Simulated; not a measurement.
# Angle-resolved view of the (100) face of fcc Cu (7-atom slab), part 3 of 3

Aim: the bands that angle-resolved photoemission would see on the (100) face of fcc Cu (7-atom slab), and the vacuum level.

What experiments report for this system:
- Work function, clean Cu(100) surface: 4.65 eV (UPS (He I) secondary electron cut-off, normal emission; single crystal cleaned by Ar+ bombardment and annealing in UHV). “Self-assembly of the chiral donor-acceptor molecule DCzDCN on Cu(100)”, 2023, arxiv:2310.19534.
- Work function, bare Cu(100) surface: 4.73 eV (clean single crystal surface, literature value; cited literature value, quoted in passing; measurement method and temperature not given). Quoted in “Contrasting Mechanisms for Photodissociation of Methyl Halides Adsorbed on Thin Films of C6H6 and C6F6”, 2021, arxiv:2101.10381.

DFT, PBEsol, plane-wave PAW, scalar-relativistic; PAW set soft_1.

So far, work function, upper face (eV): step 2 (relaxation) 4.58.

## Step 3: Layer-resolved bands, DOS and potential (continued)

The planar mean, electrostatic potential oscillates, so the rows of the table below give means over windows of 1.79 Å about each position, cut where the curve ends. Its maxima inside the range that stand out by 2 % of the span (Å: eV): 8.0: -3.48, 9.8: -2.84, 11.5: -2.05, 13.4: -2.05, 15.0: -2.84, 16.8: -3.48. Its minima: 7.2: -16.7, 8.8: -16.9, 10.6: -16.8, 12.4: -16.8, 14.2: -16.8, 16.0: -16.9, 17.7: -16.7.

From the Fermi level. Planar mean, electrostatic potential against z; means over each step:

```
z (Å)  planar mean, electrostatic potential (eV)
 0.90                                       4.63
 2.69                                       4.63
 4.47                                       4.56
 6.27                                      -2.64
 8.05                                      -10.9
 9.84                                      -10.3
11.63                                      -9.57
13.43                                      -9.58
15.21                                      -10.3
17.00                                      -10.8
18.79                                     -0.243
20.59                                       4.59
22.38                                       4.63
24.16                                       4.63
```

Shapes are the site's partial DOS without matrix elements, which overweights lines from ligand s bands. Table of intensity, Cu L-alpha by emission energy less the core level's binding energy, zero at the Fermi level; read off at these points:

emission energy less the core level's binding energy (eV), intensity, Cu L-alpha (% of the unpolarised maximum) and a bar:
```
   -11.00        0.6 
   -10.50        0.7 
   -10.00        0.8 
    -9.50        1.0 
    -9.00        1.2 
    -8.50        1.4 
    -8.00        1.8 
    -7.50        2.4 #
    -7.00        3.3 #
    -6.50        4.9 #
    -6.00        7.8 ##
    -5.50       13.7 ####
    -5.00       25.3 #######
    -4.50       42.3 #############
    -4.00       57.7 #################
    -3.50       72.4 ######################
    -3.00       87.3 ##########################
    -2.50       95.6 #############################
    -2.08      100.0 ##############################
    -2.00       99.6 ##############################
    -1.50       75.8 #######################
    -1.00       34.3 ##########
    -0.50       15.8 #####
     0.00        8.7 ##
     0.50        4.9 #
     1.00        3.3 #
```

Recipe: projected DOS times atomic cross section and asymmetry factor (linear light, 0° from the polarisation), occupied states only, Fermi edge at 300 K, a Lorentzian width of 0.2 eV growing by 0.05 eV per eV of binding energy, and a resolution of 0.35 eV. Each atom is damped by exp[−depth/(λ cos θ)], θ = 60° from the normal, λ from the universal curve. Curves are cut 10 eV under the photon energy, above any shell that the free atom's threshold puts out of reach, or at the lower edge of the window: 11.2 eV at 21.2 eV, 11.2 eV at 60 eV, 11.2 eV at 100 eV, 11.2 eV at 1486.7 eV and 11.2 eV at 5950 eV. A star in tables and legends marks shells that hold the states left over by the projection (1.4 % of the filled ones), a stand-in for orbitals that the files don't project on. Matrix elements of the solid and inelastic losses aren't modelled, nor non-dipole terms, which matter above 3 keV.

Share of each shell in the spectrum's area (%), by photon energy:

```
shell  21.2 eV  60 eV  100 eV  1486.7 eV  5950 eV
Cu 4s      1.3    0.7     0.5        5.4     46.6
Cu 3d     98.3   99.3    99.5       94.5     53.0
```

Regions along c: top from 15.1 to 21.7 Å, middle from 9.9 to 15.0 Å.

States with weight above 0.08 nearest the zero at M of the zone, within the window kept, -8.0 to 2.8 eV (levels that the program groups as degenerate share a row):

```
E (eV)  weight, total  weight, top  weight, middle
 -1.68           1.00         0.23            0.53
 -1.63           1.00         0.45            0.09
 -1.58           1.00         0.34            0.31
 -1.58           2.00         0.52            0.96
 -1.57           2.00         1.00            0.00
 -1.49           1.00         0.00            1.00
 -1.49           1.00         0.00            1.00
 -1.46           1.00         0.00            1.00
 -1.15           1.00         0.50            0.00
 -1.15           1.00         0.50            0.00
```

States with weight above 0.08 nearest the zero at Γ of the zone, within the window kept, -8.0 to 2.8 eV (levels that the program groups as degenerate share a row):

```
E (eV)  weight, total  weight, top  weight, middle
 -1.85           1.00         0.14            0.71
 -1.85           2.00         0.46            1.07
 -1.70           1.00         0.06            0.89
 -1.55           2.00         0.89            0.22
 -1.49           1.00         0.49            0.02
 -1.49           1.00         0.48            0.05
 -1.45           2.00         0.60            0.80
 -1.03           1.00         0.32            0.35
  0.61           1.00         0.41            0.16
  1.52           1.00         0.33            0.30
```

The largest force component on a free atom is 0.019 eV/Å, so the atoms are at rest for these settings too. The work function differs by 0.06 eV from that of the relaxation's coarser mesh, a measure of the mesh error. At the Fermi level the DOS is 2.12 states/eV a cell.

## Step 4: Outcome

| Quantity | Value |
| --- | --- |
| work function | 4.63 eV |
| Cu 3d centre of the filled part above −10 eV, from the plotted curve, layer 1 | -2.48 eV |
| Cu 3d centre of the filled part above −10 eV, from the plotted curve, middle | -2.86 eV |
| Cu 3d centre of the filled part above −10 eV, from the plotted curve, layer 3 | -2.90 eV |

**Reading.** The Fermi level of the (100) face of fcc Cu (7-atom slab) lies 4.63 eV below the vacuum. Only the strongest levels a point were stored, too few to count surface states. At 21.2 eV the valence spectrum has its highest listed peak within 10.8 eV at 1.9 eV (Cu 3d). At 1486.7 eV the valence spectrum has its highest listed peak within 10.8 eV at 1.9 eV (Cu 3d). The shell named is the one with most of the intensity, cross sections included, not always the one with most states there. In the main run, from 1486.7 eV towards hard X-rays the Cu 4s share grows by 41 points, as its cross section falls more slowly with photon energy than those of the shells it gains on. Against experiment, the work function is 4.63 eV here and 4.65 eV measured (“Self-assembly of the chiral donor-acceptor molecule DCzDCN on Cu(100)”, 2023, arxiv:2310.19534), alike to 0.05 eV. Papers on this face give 4.65 to 4.73 eV, so a single measurement carries that much doubt. Small or evenly spaced maxima in the DOS and spectra can be ripples of the k-mesh or the slab's few quantum-well levels. The slab's own atoms span 10.5 Å, so bulk bands appear as a few quantum-well levels, and states of the two faces can mix.

What the underlying runs cost (PBEsol, Cu, 7 atoms, cutoff 420 eV), all on 4 threads of Intel Xeon Platinum 8488C (Sapphire Rapids), shared host:

| run | k-mesh | wall time |
| --- | --- | --- |
| relaxation of atoms | 12×12×1 | 23 s |
| SCF, states at listed k-points and DOS | 14×14×1 | 15 s |

[Logs are printed without paths, hosts, clocks, repeated set-up lines and the standing remarks that a program may print on its own settings, such as how far it seeks lower states.]

[Hosts, paths, dates, database ids (printed as entryN), source tags and the programs' standing remarks are cut or masked in the printed files.]

[Maps of the electrostatic potential energy from the program leave out the sawtooth potential of an applied field or a dipole correction, so their vacuum need not be flat; work functions include it.]
